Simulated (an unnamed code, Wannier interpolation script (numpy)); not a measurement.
## SnTe: Hall response under strain

How sensitive is the Hall response of SnTe to the lattice?

Main program and level: unnamed code; LDA, plane waves, spinors with spin–orbit coupling; Wannier interpolation.

This is a report of a sequence of runs, with most program output left out.

The database entry behind the starting cell differs from later determinations by our own check (about 0.3 % short), so it need not match the best structure at ambient conditions.

**1. The structure**

It takes space group Fm-3m (No. 225, cubic). Conventional cell: a = 6.302 Å, b = 6.302 Å, c = 6.302 Å, α = 90.00°, β = 90.00°, γ = 90.00°. Nearest to Sn lie 6 Te at 3.15 Å. Nearest to Te lie 6 Sn at 3.15 Å. Farther neighbours and most contacts between anions are not listed.

Structure file:

```cif
data_structure
_symmetry_space_group_name_H-M 'P 1'
_symmetry_Int_Tables_number 1
_cell_length_a 4.4560
_cell_length_b 4.4560
_cell_length_c 4.4560
_cell_angle_alpha 60.000
_cell_angle_beta 60.000
_cell_angle_gamma 60.000
_cell_volume 62.56
loop_
_atom_site_label
_atom_site_type_symbol
_atom_site_fract_x
_atom_site_fract_y
_atom_site_fract_z
_atom_site_occupancy
Sn1 Sn 0.00000 0.00000 0.00000 1
Te2 Te 0.50000 0.50000 0.50000 1
```

The cell is taken from the Crystallography Open Database. 

**2. The state with spin–orbit coupling, the unnamed code**

A spin Hall current needs spin–orbit coupling here, so the states are spinors from the start. The run fixes the density and the energy scale for the windows of the Wannier step. A path through the zone is solved too, as a test for the model.

The input, input.yaml:

```yaml
crystal:
  lattice:
    - [0.0, 3.15085, 3.15085]
    - [3.15085, 0.0, 3.15085]
    - [3.15085, 3.15085, 0.0]
  atoms:
    - { symbol: Sn, position: [0.0, 0.0, 0.0] }
    - { symbol: Te, position: [0.5, 0.5, 0.5] }
kpoints:
  mp_grid: { grid: [6, 6, 6] }
  band_path:
    path:
      - [0.0, 0.0, 0.0]
      - [0.5, 0.0, 0.5]
      - [0.625, 0.25, 0.625]
      - [0.375, 0.375, 0.75]
      - [0.0, 0.0, 0.0]
      - [0.5, 0.5, 0.5]
    npoints: 15
scf:
  occupations: { method: fermi_dirac, width: 0.05 }
  n_extra_bands: 8
  max_iter: 120
hamiltonian:
  xc: lda
magnetization:
  noncollinear: true
  spin_orbit: true
output:
  write_bands: true
  eigenvalues: true
checkpoint:
  write: ck
```

Command:

```console
$ dft run input.yaml --threads 4 --pin off --max-ram 9216MiB --backend cpu --events-out ev --progress --plain --runs-dir out
```

The job ended after 6.7 s (4 threads of AMD EPYC 7R13 (Zen 3), shared host; peak memory 0.62 GiB).

Read from the output:

| Property | Result |
| --- | --- |
| Fermi energy | 9.299 eV |
| gap, the smaller of mesh and path | 0.271 eV |

The run, held to time reversal, converged; its Fermi energy lies at 9.30 eV on this program's zero.

**3. Wannier functions**

Hall sums need up to millions of k-points, far too many to solve directly. Wannier functions carry the Hamiltonian from a coarse mesh to any point. States in the frozen window are kept exactly on the mesh, and the wide outer window gives the s and p orbitals states to project on.

Trial orbitals: Sn 5s, Sn 5p, Te 5s and Te 5p (16 spinor functions). The windows are counted from the Fermi energy of the run before: outer to 10.3 eV above it, frozen to 0.2 eV.

input.yaml, the sections that differ from step 2:

```yaml
kpoints:
  mp_grid: { grid: [6, 6, 6] }
checkpoint:
  read: ck
output:
  wannier:
    kmesh: [4, 4, 4]
    projections:
      - { species: Sn, l: s, shell: 5 }
      - { species: Sn, l: p, shell: 5 }
      - { species: Te, l: s, shell: 5 }
      - { species: Te, l: p, shell: 5 }
    seedname: w
    disentanglement: { window: [-3.64, 19.64], frozen_window: [-3.64, 9.51] }
# crystal, scf, hamiltonian, magnetization: as in step 2
```

Wall time 8.6 s (4 threads); peak memory 0.67 GiB; 29 s of CPU time.

The run warns that some states missed the solver's threshold; the test on the path below shows whether that reached the model.

The run wrote the overlaps, projections and energies for the next step.

**4. Interpolation on dense meshes**

Now the model is summed over the zone. Several meshes show the convergence; the finer ones use the symmetry of the state to skip equivalent points.

A script picks the subspace from the projections, lowers the spread by a short descent, and takes spin and orbital operators from the orthonormalised projections. Pairs of states closer than 0.02 eV are damped in the spin and orbital sums (the key broadening serves the optics alone). Meshes are rounded to multiples of the Wannier mesh, and the results are averaged over the point group, which imposes its zeros and equalities. The tops of the windows are set anew from the energies on the Wannier mesh. 

The input, berry.in:

```
seed = w
model = projections
fermi_energy = 9.29738
temperature = 300
threads = 4
meshes = 28 28 28  56 56 56  88 88 88
reduce_mesh = true
outer_window = -3.64 17.20
frozen_window = -3.64 9.76
subspace_iterations = 15
spread_steps = 150
start = atomic
broadening = 0.1
bands_file = bands.tsv
path = 0 0 0  0.5 0 0.5  0.625 0.25 0.625  0.375 0.375 0.75  0 0 0  0.5 0.5 0.5
check_window = 0.6
```

Command:

```console
$ python berry.py berry.in
```

It took 8.1 s on 4 threads; peak memory 0.15 GiB; 26 s of CPU time.

The model follows the run's bands within 0.6 eV of the Fermi energy to 17 meV r.m.s. and 33 meV at worst, inside the 50 and 400 meV that were set as limits.

On the meshes from coarse to fine the spin Hall component z:xy at 300 K reads 202, 198 and 198 (hbar/e) S/cm. The last step changes it by under 1 %, so at the Fermi energy the sum has settled for this model.

T = 300 K, mesh [88, 88, 88]; the frozen window ends at +0.5 eV, and values beyond are untested. Spin Hall conductivity, z:xy = x:yz = y:zx against shift of the Fermi energy, zero at the neutral filling:

```
shift of the Fermi energy (eV)  spin Hall conductivity, z:xy = x:yz = y:zx ((hbar/e) S/cm)
                         -1.50                                                         161
                         -1.40                                                         157
                         -1.35                                                         155
                         -1.25                                                         150
                         -1.20                                                         147
                         -1.10                                                         143
                         -1.00                                                         141
                         -0.95                                                         143
                         -0.85                                                         149
                         -0.75                                                         152
                         -0.70                                                         154
                         -0.60                                                         161
                         -0.55                                                         165
                         -0.45                                                         168
                         -0.35                                                         158
                         -0.30                                                         147
                         -0.20                                                         160
                         -0.10                                                         196
                         -0.05                                                         199
                          0.00                                                         198
                          0.05                                                         192
                          0.10                                                         182
                          0.20                                                         226
                          0.30                                                         325
                          0.35                                                         387
                          0.45                                                         544
                          0.55                                                         694
                          0.60                                                         736
                          0.70                                                         733
                          0.75                                                         705
                          0.85                                                         612
                          0.95                                                         500
                          1.00                                                         447
                          1.10                                                         349
                          1.20                                                         264
                          1.25                                                         223
                          1.35                                                         157
                          1.40                                                         131
                          1.50                                                        84.6
```

**5. Self-consistent run, the unnamed code**

The cell is changed (axial strain +0.040, counted from the unstrained cell), and the chain is run anew.

The cell differs from the one that the last finished run ended in (a 4.456 → 4.504 Å, b 4.456 → 4.504 Å, c 4.456 → 4.369 Å, α 60.0 → 61.0°, β 60.0 → 61.0°, γ 60.0 → 58.0°).

input.yaml, the sections that differ from step 3:

```yaml
crystal:
  lattice:
    - [0.0, 3.08966262, 3.276884]
    - [3.08966262, 0.0, 3.276884]
    - [3.08966262, 3.08966262, 0.0]
  atoms:
    - { symbol: Sn, position: [0.0, 0.0, 0.0] }
    - { symbol: Te, position: [0.5, 0.5, 0.5] }
kpoints:
  mp_grid: { grid: [6, 6, 6] }
  band_path:
    path:
      - [0.0, 0.0, 0.0]
      - [0.0, 0.5, 0.5]
      - [0.25, 0.75, 0.5]
      - [0.0, 0.5, 0.0]
      - [0.0, 0.0, 0.0]
      - [0.5, 0.5, 0.0]
    npoints: 15
output:
  write_bands: true
  eigenvalues: true
checkpoint:
  write: ck
# scf, hamiltonian, magnetization: as in step 3
```

Command:

```console
$ dft run input.yaml --threads 4 --pin off --max-ram 9216MiB --backend cpu --events-out ev --progress --plain --runs-dir out
```

Run time: 6.8 s. Hardware: 4 threads; peak memory 0.66 GiB; 25 s of CPU time.

Read from the output:

| Item | Value |
| --- | --- |
| Fermi energy | 9.298 eV |
| gap, the smaller of mesh and path | 0.168 eV |

The run, held to time reversal, converged; its Fermi energy lies at 9.30 eV on this program's zero.

**6. Wannier functions**

The Wannier step is made anew for this run.

Trial orbitals: Sn 5s, Sn 5p, Te 5s and Te 5p (16 spinor functions). The windows are counted from 9.17 eV, midway between the highest filled and the lowest empty state of the run before: outer to 10.9 eV above it, frozen to 0.4 eV.

input.yaml, the sections that differ from step 5:

```yaml
kpoints:
  mp_grid: { grid: [6, 6, 6] }
checkpoint:
  read: ck
output:
  wannier:
    kmesh: [4, 4, 4]
    projections:
      - { species: Sn, l: s, shell: 5 }
      - { species: Sn, l: p, shell: 5 }
      - { species: Te, l: s, shell: 5 }
      - { species: Te, l: p, shell: 5 }
    seedname: w
    disentanglement: { window: [-3.66, 20.08], frozen_window: [-3.66, 9.59] }
# crystal, scf, hamiltonian, magnetization: as in step 5
```

It took 12 s on 4 threads; peak memory 0.67 GiB; 41 s of CPU time.

The run warns that some states missed the solver's threshold; the test on the path below shows whether that reached the model.

The run wrote the overlaps, projections and energies for the next step.

**7. Interpolation on dense meshes**

The script again builds its own model from the overlaps and sums it.

The input, berry.in:

```
seed = w
model = projections
fermi_energy = 9.16715
temperature = 300
threads = 4
meshes = 28 28 28  56 56 56  88 88 88
reduce_mesh = true
outer_window = -3.66 17.63
frozen_window = -3.66 9.84
subspace_iterations = 15
spread_steps = 150
start = atomic
broadening = 0.2
bands_file = bands.tsv
path = 0 0 0  0 0.5 0.5  0.25 0.75 0.5  0 0.5 -0  0 0 0  0.5 0.5 0
check_window = 0.75
```

Command:

```console
$ python berry.py berry.in
```

Elapsed: 14 s, on 4 threads; peak memory 0.18 GiB; 47 s of CPU time.

The model follows the run's bands within 0.75 eV of the Fermi energy to 16 meV r.m.s. and 86 meV at worst, inside the 50 and 400 meV that were set as limits.

On the meshes from coarse to fine the spin Hall component z:xy at 300 K reads 238, 240 and 240 (hbar/e) S/cm. The last step changes it by under 1 %, so at the Fermi energy the sum has settled for this model.

**8. SCF on spinors, the unnamed code**

The cell is changed (volume strain +0.030, counted from the unstrained cell), and the chain is run anew.

The cell differs from the one that the last finished run ended in (c 4.369 → 4.500 Å, α 61.0 → 60.0°, β 61.0 → 60.0°, γ 58.0 → 60.0°; other edges change by under 0.2 %).

input.yaml, the sections that differ from step 6:

```yaml
crystal:
  lattice:
    - [0.0, 3.18204856, 3.18204856]
    - [3.18204856, 0.0, 3.18204856]
    - [3.18204856, 3.18204856, 0.0]
  atoms:
    - { symbol: Sn, position: [0.0, 0.0, 0.0] }
    - { symbol: Te, position: [0.5, 0.5, 0.5] }
kpoints:
  mp_grid: { grid: [6, 6, 6] }
  band_path:
    path:
      - [0.0, 0.0, 0.0]
      - [0.5, 0.0, 0.5]
      - [0.625, 0.25, 0.625]
      - [0.375, 0.375, 0.75]
      - [0.0, 0.0, 0.0]
      - [0.5, 0.5, 0.5]
    npoints: 15
output:
  write_bands: true
  eigenvalues: true
checkpoint:
  write: ck
# scf, hamiltonian, magnetization: as in step 6
```

Command:

```console
$ dft run input.yaml --threads 4 --pin off --max-ram 9216MiB --backend cpu --events-out ev --progress --plain --runs-dir out
```

Run time: 5.8 s. Hardware: 4 threads; peak memory 0.63 GiB; 21 s of CPU time.

Read from the output:

* Fermi energy: 8.836 eV
* gap, the smaller of mesh and path: 0.187 eV

The run, held to time reversal, converged; its Fermi energy lies at 8.84 eV on this program's zero.

**9. Wannier functions**

Trial orbitals: Sn 5s, Sn 5p, Te 5s and Te 5p (16 spinor functions). The windows are counted from the Fermi energy of the run before: outer to 10.2 eV above it, frozen to 0.3 eV.

input.yaml, the sections that differ from step 8:

```yaml
kpoints:
  mp_grid: { grid: [6, 6, 6] }
checkpoint:
  read: ck
output:
  wannier:
    kmesh: [4, 4, 4]
    projections:
      - { species: Sn, l: s, shell: 5 }
      - { species: Sn, l: p, shell: 5 }
      - { species: Te, l: s, shell: 5 }
      - { species: Te, l: p, shell: 5 }
    seedname: w
    disentanglement: { window: [-3.87, 19.06], frozen_window: [-3.87, 9.11] }
# crystal, scf, hamiltonian, magnetization: as in step 8
```

Elapsed: 9.1 s, on 4 threads; peak memory 0.66 GiB; 30 s of CPU time.

The run warns that some states missed the solver's threshold; the test on the path below shows whether that reached the model.

The run wrote the overlaps, projections and energies for the next step.

**10. Berry-phase sums**

The input, berry.in:

```
seed = w
model = projections
fermi_energy = 8.83516
temperature = 300
threads = 4
meshes = 28 28 28  56 56 56  84 84 84
reduce_mesh = true
outer_window = -3.87 16.59
frozen_window = -3.87 9.36
subspace_iterations = 15
spread_steps = 150
start = atomic
broadening = 0.1
bands_file = bands.tsv
path = 0 0 0  0.5 0 0.5  0.625 0.25 0.625  0.375 0.375 0.75  0 0 0  0.5 0.5 0.5
check_window = 0.62
```

Command:

```console
$ python berry.py berry.in
```

The job ended after 8.1 s (4 threads; peak memory 0.15 GiB).

The model follows the run's bands within 0.62 eV of the Fermi energy to 16 meV r.m.s. and 30 meV at worst, inside the 50 and 400 meV that were set as limits.

On the meshes from coarse to fine the spin Hall component z:xy at 300 K reads 164, 162 and 162 (hbar/e) S/cm. The last step changes it by under 1 %, so at the Fermi energy the sum has settled for this model.

**11. The runs together**

```csv
run,spin Hall conductivity ((hbar/e) S/cm),"miss along the path near the Fermi energy, r.m.s. (eV)",core-minutes
unstrained,198,0.0169,1.6
axial strain +0.040,240,0.0160,2.2
volume strain +0.030,162,0.0158,1.5
```

The runs together, line z:xy. The spin Hall conductivity, z:xy by shift of the Fermi energy, zero at the neutral filling; values in (hbar/e) S/cm:

```
shift of the Fermi energy (eV)  unstrained  axial strain +0.040  volume strain +0.030
                         -1.50         161                 64.9                   175
                         -1.40         157                 83.8                   170
                         -1.35         155                 96.7                   167
                         -1.25         150                  112                   162
                         -1.20         147                  116                   159
                         -1.10         143                  119                   153
                         -1.00         141                  120                   149
                         -0.95         143                  120                   148
                         -0.85         149                  121                   151
                         -0.75         152                  128                   152
                         -0.70         154                  134                   152
                         -0.60         161                  151                   154
                         -0.55         165                  160                   154
                         -0.45         168                  175                   150
                         -0.35         158                  195                   129
                         -0.30         147                  208                   114
                         -0.20         160                  241                   114
                         -0.10         196                  274                   152
                         -0.05         199                  268                   161
                          0.00         198                  240                   162
                          0.05         192                  204                   155
                          0.10         182                  164                   138
                          0.20         226                  103                   163
                          0.30         325                 77.3                   248
                          0.35         387                 80.3                   301
                          0.45         544                  149                   436
                          0.55         694                  324                   606
                          0.60         736                  469                   672
                          0.70         733                  790                   724
                          0.75         705                  907                   714
                          0.85         612                  973                   648
                          0.95         500                  866                   543
                          1.00         447                  774                   490
                          1.10         349                  580                   396
                          1.20         264                  418                   319
                          1.25         223                  351                   284
                          1.35         157                  233                   227
                          1.40         131                  189                   207
                          1.50        84.6                  126                   166
```

The three components z:xy, x:yz and y:zx, in (ħ/e) S/cm:

```
                 run  z:xy  x:yz  y:zx
          unstrained   198   198   198
 axial strain +0.040   240   303   283
volume strain +0.030   162   162   162
```

**12. Outcome**

| Quantity | Value |
| --- | --- |
| spin Hall conductivity z:xy, unstrained | 198 (hbar/e) S/cm |
| spin Hall conductivity z:xy, axial strain +0.040 | 240 (hbar/e) S/cm |
| spin Hall conductivity z:xy, volume strain +0.030 | 162 (hbar/e) S/cm |

What this shows: The component that moves most, x:yz, spans 162 to 303 (ħ/e) S/cm over the 3 runs whose values stand, and z:xy spans 162 to 240. Atoms moved with the cell and were not relaxed. Axial strain changes the main axis by the stated share at fixed volume. Only the intrinsic part is computed; wherever there are carriers, scattering adds side-jump and skew parts of either sign.

[Logs and program files are shortened in this print: banners, set-up blocks, solver, clock and traceback lines can be left out without a mark of their own.]

[Logs are printed without paths, hosts, clocks, repeated set-up lines and the standing remarks that a program may print on its own settings, such as how far it seeks lower states.]

[Hosts, paths, dates, database ids (printed as entryN), source tags and the programs' standing remarks are cut or masked in the printed files.]

[Where a cell is said to come from a database of computed structures, the database is the Materials Project.]

[Lattice constants of own cells that a recipe calls measured were typed without a cited source.]
